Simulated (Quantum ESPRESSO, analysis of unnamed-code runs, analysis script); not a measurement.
# How much does a low cutoff cost Cd_Al in Al2O3 (R-3c)? (Quantum ESPRESSO)

Aim: the levels and formation energies of Cd_Al in Al2O3 (R-3c), first at a low plane-wave cutoff, which gives cheap structures, then at a higher one. The model is a cell of 80 host atoms with 1 Al taken out and 1 Cd put in.

Program: Quantum ESPRESSO 7.5. Level of theory: two cutoffs on one cell. Results are calculated unless marked as measured.

## 1. The starting structure

The cell holds 80 atoms: 31 Al, 1 Cd and 48 O. Cell: a = 10.292 Å, b = 10.292 Å, c = 10.292 Å, α = 55.4°, β = 55.4°, γ = 55.4°. It derives from Al2O3 (space group R-3c). Nearest the centre at fractional (0.426, 0.426, 0.426): Cd2 at 0.00 Å, O49 at 1.86 Å, O20 at 1.86 Å, O26 at 1.86 Å, O25 at 1.98 Å, O18 at 1.98 Å, O47 at 1.98 Å, Al1 at 2.66 Å.

Coordinates:

```xyz
80
Lattice="4.7800 2.7597 8.6863 -4.7800 2.7597 8.6863 0.0000 -5.5194 8.6863" Properties=species:S:1:pos:R:3 pbc="T T T"
Al    0.0000    0.0000    8.4414
Cd    0.0000    0.0000   11.1028
Al    0.0000    0.0000    1.9266
Al    0.0000    0.0000    4.5881
O     0.9290   -1.3799    5.4289
O     1.6595    0.1146    7.6005
O    -1.6595   -0.1146    5.4289
O     0.7305    1.4945    5.4289
O    -0.7305   -1.4945    7.6005
O    -0.9290    1.3799    7.6005
Al    0.0000   -2.7597   12.7845
Al    0.0000   -2.7597   15.4459
Al    0.0000   -2.7597    6.2698
Al    0.0000   -2.7597    8.9312
O     0.9290   -4.1396    9.7721
O     1.6595   -2.6451   11.9436
O    -1.6595   -2.8743    9.7721
O     0.7305   -1.2653    9.7721
O    -0.7305   -4.2542   11.9436
O    -0.9290   -1.3799   11.9436
Al   -2.3900    1.3799   12.7845
Al   -2.3900    1.3799   15.4459
Al   -2.3900    1.3799    6.2698
Al   -2.3900    1.3799    8.9312
O    -1.4610    0.0000    9.7721
O    -0.7305    1.4945   11.9436
O    -4.0495    1.2653    9.7721
O    -1.6595    2.8743    9.7721
O    -3.1205   -0.1146   11.9436
O    -3.3190    2.7597   11.9436
Al   -2.3900   -1.3799   17.1276
Al   -2.3900   -1.3799   19.7891
Al   -2.3900   -1.3799   10.6129
Al   -2.3900   -1.3799   13.2744
O    -1.4610   -2.7597   14.1152
O    -0.7305   -1.2653   16.2868
O    -4.0495   -1.4945   14.1152
O    -1.6595    0.1146   14.1152
O    -3.1205   -2.8743   16.2868
O    -3.3190    0.0000   16.2868
Al    2.3900    1.3799   12.7845
Al    2.3900    1.3799   15.4459
Al    2.3900    1.3799    6.2698
Al    2.3900    1.3799    8.9312
O     3.3190    0.0000    9.7721
O     4.0495    1.4945   11.9436
O     0.7305    1.2653    9.7721
O     3.1205    2.8743    9.7721
O     1.6595   -0.1146   11.9436
O     1.4610    2.7597   11.9436
Al    2.3900   -1.3799   17.1276
Al    2.3900   -1.3799   19.7891
Al    2.3900   -1.3799   10.6129
Al    2.3900   -1.3799   13.2744
O     3.3190   -2.7597   14.1152
O     4.0495   -1.2653   16.2868
O     0.7305   -1.4945   14.1152
O     3.1205    0.1146   14.1152
O     1.6595   -2.8743   16.2868
O     1.4610    0.0000   16.2868
Al    0.0000    2.7597   17.1276
Al    0.0000    2.7597   19.7891
Al    0.0000    2.7597   10.6129
Al    0.0000    2.7597   13.2744
O     0.9290    1.3799   14.1152
O     1.6595    2.8743   16.2868
O    -1.6595    2.6451   14.1152
O     0.7305    4.2542   14.1152
O    -0.7305    1.2653   16.2868
O    -0.9290    4.1396   16.2868
Al    0.0000    0.0000   21.4708
Al    0.0000    0.0000   24.1322
Al    0.0000    0.0000   14.9561
Al    0.0000    0.0000   17.6175
O     0.9290   -1.3799   18.4584
O     1.6595    0.1146   20.6299
O    -1.6595   -0.1146   18.4584
O     0.7305    1.4945   18.4584
O    -0.7305   -1.4945   20.6299
O    -0.9290    1.3799   20.6299
```

Known beforehand: the electronic dielectric constant, (3.30, 3.30, 3.26) along x, y and z, and the static one, (9.71, 9.71, 11.85) along x, y and z, from a response run on this crystal (DFPT, PBEsol, ph.x of Quantum ESPRESSO) at that run's own cell.

The cell's shortest repeat is 9.6 Å.

## 2. The charge states at 27 Ry

Each charge needs its own total energy at its own relaxed structure. The first state starts from small random displacements of the atoms near the defect, and the others from the structure of a charge already relaxed. A uniform background keeps charged cells neutral.

Method: Quantum ESPRESSO plane-wave DFT, PBEsol, GBRV 1.5 PBEsol potentials. One state in full; the table below says how the others differ.

Input file pw.in:

```
&CONTROL
  calculation = 'relax'
  prefix = 'pwscf'
  outdir = './tmp'
  pseudo_dir = './pseudo'
  tprnfor = .true.
  disk_io = 'low'
  nstep = 70
  forc_conv_thr = 0.0019
  etot_conv_thr = 0.0001
/
&SYSTEM
  ibrav = 0
  nat = 80
  ntyp = 3
  ecutwfc = 27
  ecutrho = 216
  nbnd = 201
  occupations = 'fixed'
  tot_charge = -1
  nosym = .true.
/
&ELECTRONS
  conv_thr = 8d-08
  electron_maxstep = 100
  mixing_beta = 0.5
/
&IONS
  ion_dynamics = 'bfgs'
/
ATOMIC_SPECIES
Al    26.9815 al_pbesol_v1.uspp.F.UPF
Cd   112.4140 cd_pbesol_v1.uspp.F.UPF
O     15.9990 o_pbesol_v1.2.uspp.F.UPF
CELL_PARAMETERS angstrom
   4.7799813494    2.7597235716    8.6862846280
  -4.7799813494    2.7597235716    8.6862846280
   0.0000000000   -5.5194471434    8.6862846280
ATOMIC_POSITIONS crystal
Al     0.3283559809    0.3182107659    0.3254612923
Cd     0.4306940340    0.4215142633    0.4236935766
[... 13 atom lines left out ...]
O      0.4706625189    0.1309197754    0.7736652059
[... 1 atom line left out ...]
O      0.3748292635    0.2280858396    0.5252284149
[... 1 atom line left out ...]
O      0.2816664816    0.4683907811    0.6282914275
[... 4 atom lines left out ...]
O      0.2228759623    0.5277811458    0.3698008621
O      0.4719690451    0.6265999569    0.2817227889
[... 6 atom lines left out ...]
Al     0.0771461970    0.5689704315    0.5777175469
[... 13 atom lines left out ...]
O      0.5236094915    0.3726684019    0.2276546297
[... 1 atom line left out ...]
O      0.6268825637    0.2825435247    0.4697529612
[... 3 atom lines left out ...]
Al     0.5770845004    0.0778758031    0.5693715597
[... 9 atom lines left out ...]
Al     0.5787209417    0.5706919438    0.0701238977
[... 16 atom lines left out ...]
O      0.7778236584    0.9721763416    0.6250000000
K_POINTS crystal
1
0.25 0.25 0.25 1.0
```

Input file pp_potential.in:

```
&INPUTPP
  prefix = 'pwscf'
  outdir = './tmp'
  filplot = 'potential.dat'
  plot_num = 11
/
&PLOT
  nfile = 1
  filepp(1) = 'potential.dat'
  iflag = 3
  output_format = 6
  fileout = 'potential.cube'
/
```

Run with:

```sh
OMP_NUM_THREADS=1 mpirun -n 4 pw.x -in pw.in > pw.out
OMP_NUM_THREADS=1 mpirun -n 4 pp.x -in pp_potential.in > pp_potential.out
```

Log:

```text
[shortened: banners, details of potentials and solvers, and blank lines are left out]
     one sub-group per band group will be used
     scalapack distributed-memory algorithm (size of sub-group:  2*  2 procs)
     bravais-lattice index     =            0
     lattice parameter (alat)  =      19.4482  a.u.
     unit-cell volume          =    4639.5269 (a.u.)^3
     number of atoms/cell      =           80
     number of atomic types    =            3
     number of electrons       =       394.00
     number of Kohn-Sham states=          201
     kinetic-energy cutoff     =      27.0000  Ry
     charge density cutoff     =     216.0000  Ry
     scf convergence threshold =      8.0E-08
     mixing beta               =       0.5000
     number of iterations used =            8  plain     mixing
     energy convergence thresh.=      1.0E-04
     force convergence thresh. =      1.9E-03
     Exchange-correlation= SLA  PW   PSX  PSC
                           (   1   4  10   8   0   0   0)
[...]
new trust radius        =       0.3830788322 bohr
[...]
ATOMIC_POSITIONS (crystal)
Al               0.3272741930        0.3220159823        0.3247136080
[...]
Self-consistent Calculation
[...]
k = 0.0000 0.0000 0.2962 ( 10941 PWs)   bands (ev):
   -11.4975 -10.9765 -10.5497 -10.5487 -10.5102 -10.4675 -10.4461 -10.3737
[...]
highest occupied, lowest unoccupied level (ev):     8.4636   13.7971
!    total energy              =   -1876.53573625 Ry
[...]
convergence has been achieved in   6 iterations
     Forces acting on atoms (cartesian axes, Ry/au):
     atom    1 type  1   force =     0.00025129    0.00008011    0.00094086
[...]
Total force =     0.005587     Total SCF correction =     0.000060
[...]
bfgs converged in  13 scf cycles and  12 bfgs steps
[...]
End of BFGS Geometry Optimization
     Final energy             =   -1876.5357362541 Ry
[...]
ATOMIC_POSITIONS (crystal)
Al               0.3273036529        0.3272659073        0.3272759487
[...]
JOB DONE.
```

Wall time 11 min (4 MPI ranks of Arm Neoverse V1, shared host); peak memory 1.6 GiB.

The runs, on 4 MPI ranks of Arm Neoverse V1, shared host:

| charge | moment held (μB) | k-points | occupations | outcome | force calls | largest force component (eV/Å) | time |
| --- | --- | --- | --- | --- | --- | --- | --- |
| −1 | no spin | one point at (¼, ¼, ¼) | fixed | converged | 13 | 0.032 | 11 min |
| 0 | 1 | one point at (¼, ¼, ¼) | fixed | converged | 9 | 0.027 | 17 min |

## 3. The charge states at 40 Ry

Each charge needs its own total energy at its own relaxed structure. These runs start from structures relaxed at a lower cutoff in the same cell. A uniform background keeps charged cells neutral.

Method: Quantum ESPRESSO plane-wave DFT, PBEsol, GBRV 1.5 PBEsol potentials. One state in full; the table below says how the others differ.

Input file pw.in:

```
&CONTROL
  calculation = 'relax'
  prefix = 'pwscf'
  outdir = './tmp'
  pseudo_dir = './pseudo'
  tprnfor = .true.
  disk_io = 'low'
  nstep = 70
  forc_conv_thr = 0.00097
  etot_conv_thr = 0.0001
/
&SYSTEM
  ibrav = 0
  nat = 80
  ntyp = 3
  ecutwfc = 40
  ecutrho = 324
  nbnd = 201
  occupations = 'fixed'
  tot_charge = -1
  nosym = .true.
/
&ELECTRONS
  conv_thr = 8d-08
  electron_maxstep = 100
  mixing_beta = 0.5
/
&IONS
  ion_dynamics = 'bfgs'
/
ATOMIC_SPECIES
Al    26.9815 al_pbesol_v1.uspp.F.UPF
Cd   112.4140 cd_pbesol_v1.uspp.F.UPF
O     15.9990 o_pbesol_v1.2.uspp.F.UPF
CELL_PARAMETERS angstrom
   4.7799813494    2.7597235716    8.6862846280
  -4.7799813494    2.7597235716    8.6862846280
   0.0000000000   -5.5194471434    8.6862846280
ATOMIC_POSITIONS crystal
Al     0.3273036529    0.3272659073    0.3272759487
Cd     0.4376374581    0.4374340303    0.4375245552
[... 15 atom lines left out ...]
O      0.3769482399    0.2052211944    0.5305181437
[... 1 atom line left out ...]
O      0.2472835700    0.4745989635    0.6576888973
[... 4 atom lines left out ...]
O      0.2054024523    0.5304657416    0.3768103983
O      0.4747694640    0.6576315986    0.2471839100
[... 2 atom lines left out ...]
O      0.1265351967    0.7760885124    0.4718507672
[... 3 atom lines left out ...]
Al     0.0723649044    0.5723168324    0.5751770482
[... 13 atom lines left out ...]
O      0.5305925538    0.3767949801    0.2052943771
[... 1 atom line left out ...]
O      0.6577552659    0.2471082944    0.4746625003
[... 3 atom lines left out ...]
Al     0.5753125116    0.0721694556    0.5723413051
[... 9 atom lines left out ...]
Al     0.5723833948    0.5751388147    0.0722738082
[... 16 atom lines left out ...]
O      0.7828418510    0.9630246333    0.6280129701
K_POINTS crystal
1
0.25 0.25 0.25 1.0
```

pp_potential.in is that of step 2.

Log:

```text
[shortened: banners, details of potentials and solvers, and blank lines are left out]
[banner, memory and clock lines left out]
     one sub-group per band group will be used
     bravais-lattice index     =            0
     lattice parameter (alat)  =      19.4482  a.u.
     unit-cell volume          =    4639.5269 (a.u.)^3
     number of atoms/cell      =           80
     number of atomic types    =            3
     number of electrons       =       394.00
     number of Kohn-Sham states=          201
     kinetic-energy cutoff     =      40.0000  Ry
     charge density cutoff     =     324.0000  Ry
     scf convergence threshold =      8.0E-08
     mixing beta               =       0.5000
     number of iterations used =            8  plain     mixing
     energy convergence thresh.=      1.0E-04
     force convergence thresh. =      9.7E-04
     Exchange-correlation= SLA  PW   PSX  PSC
                           (   1   4  10   8   0   0   0)
     nstep                     =           70
[...]
energy             new  =   -1877.8573808948 Ry
     new trust radius        =       0.0025032936 bohr
[...]
ATOMIC_POSITIONS (crystal)
Al               0.3273392215        0.3272735377        0.3272898403
[...]
Self-consistent Calculation
[...]
k = 0.0000 0.0000 0.2962 ( 19818 PWs)   bands (ev):
   -11.4512 -10.9279 -10.4987 -10.4966 -10.4585 -10.4153 -10.3932 -10.3219
[...]
highest occupied, lowest unoccupied level (ev):     8.4513   13.8332
!    total energy              =   -1877.85751339 Ry
[...]
convergence has been achieved in   6 iterations
     Forces acting on atoms (cartesian axes, Ry/au):
     atom    1 type  1   force =     0.00004904    0.00003067    0.00046548
[...]
Total force =     0.002800     Total SCF correction =     0.000041
[...]
bfgs converged in   3 scf cycles and   2 bfgs steps
[...]
End of BFGS Geometry Optimization
     Final energy             =   -1877.8575133911 Ry
[...]
ATOMIC_POSITIONS (crystal)
Al               0.3274016482        0.3272935630        0.3273189673
```

It took 4.1 min on 4 MPI ranks; peak memory 2.4 GiB.

The runs, on 4 MPI ranks of Arm Neoverse V1, shared host:

| charge | moment held (μB) | k-points | occupations | outcome | force calls | largest force component (eV/Å) | time |
| --- | --- | --- | --- | --- | --- | --- | --- |
| −1 | no spin | one point at (¼, ¼, ¼) | fixed | converged | 3 | 0.016 | 4.1 min |
| 0 | 1 | one point at (¼, ¼, ¼) | fixed | converged | 4 | 0.021 | 12 min |

## 4. Corrections

A charged cell interacts with its periodic copies and the background. The energy of a point charge, screened by the host's static dielectric constant, removes the leading part. The potential at far atoms (Gaussian weight of 0.7 Å), less the host's and less the model's, gives a shift, which enters times the charge. Each cutoff has its own host run, band edges and elemental references.

The cutoff of 27 Ry, by state, in eV:

| charge | moment (μB) | energy over the host, electrons at the valence top | point-charge term | shift at far sites | its spread | correction |
| --- | --- | --- | --- | --- | --- | --- |
| −1 | 0 | -1457.85 | 0.227 | 0.141 | 0.058 | 0.086 |
| 0 | 1 | -1458.81 | 0.000 | 0.117 | 0.056 | 0.000 |

The cutoff of 40 Ry, by state, in eV:

| charge | moment (μB) | energy over the host, electrons at the valence top | point-charge term | shift at far sites | its spread | correction |
| --- | --- | --- | --- | --- | --- | --- |
| −1 | 0 | -1457.92 | 0.227 | 0.142 | 0.058 | 0.085 |
| 0 | 1 | -1458.87 | 0.000 | 0.116 | 0.056 | 0.000 |

## 5. Side by side

Gap and levels in eV, each from its own valence top; in brackets without the correction:

| cutoff | gap | (0/−1) |
| --- | --- | --- |
| 27 Ry | 5.941 | 1.048 (0.962) |
| 40 Ry | 5.988 | 1.039 (0.954) |

Formation energies in eV, Fermi level at the valence top, the exchanged atoms taken from or given to their elements:

| charge | 27 Ry | 40 Ry | difference |
| --- | --- | --- | --- |
| 0 | 8.097 | 8.104 | 0.007 |
| −1 | 9.145 | 9.143 | -0.002 |

## 6. What came out

| Item | Value |
| --- | --- |
| difference in the gap | 0.047 eV |
| largest difference in a level | 0.009 eV |
| largest difference in a formation energy | 0.007 eV |

The corrected levels differ by at most 0.009 eV, the gaps by 0.047 eV and the formation energies by 0.007 eV. The cutoff of 27 Ry gives (0/−1) at 1.05 eV above the valence top, in a gap of 5.94 eV (charges −1 to 0 were run). The cutoff of 40 Ry gives (0/−1) at 1.04 eV above the valence top, in a gap of 5.99 eV (charges −1 to 0 were run). From the first structures the second relaxations gained at most 0.002 eV. The remarks that follow take the numbers of the cutoff of 40 Ry. At charge 0, the highest that was run, a filled one-electron level stands about 0.7 eV above the valence top, so further levels may lie in the gap at charges that weren't run. Under O-rich conditions the lowest formation energy of the charges run is negative for Fermi levels from 1.39 to 5.99 eV. The foreign element is taken from its own standard phase; compounds that it forms with the host's elements would lower its chemical potential, for oxides and fluorides by several eV, and raise these energies as much. Where the chemical potentials rest on the O2 molecule, as in the limit rich in that element, it is taken at 0 K, with no correction of the binding and no zero-point energy. Core time for the states listed: 1.9 h with the cutoff of 27 Ry, the first from displaced ideal sites and the others chained to it, 63 min with the cutoff of 40 Ry from relaxed ones, on shared hosts. Two cutoffs alone don't show that the higher one is converged. Keep in mind: one k-point off the zone centre stands for the whole zone; PBEsol makes the gap too small and tends to spread out bound carriers; spin–orbit coupling, which can matter with heavy atoms, is left out.

[Logs are printed without paths, hosts, clocks, repeated set-up lines and the standing remarks that a program may print on its own settings, such as how far it seeks lower states.]

[Hosts, paths, dates, database ids (printed as entryN), source tags and the programs' standing remarks are cut or masked in the printed files.]

[Where a table of states has a column of steps, it counts the stored structures, which are thinned; the runs took as many ionic steps or more.]

[For some hosts the program warned that the k-mesh of the response run may be too coarse for force constants and the static dielectric constant; such warnings are not shown here.]
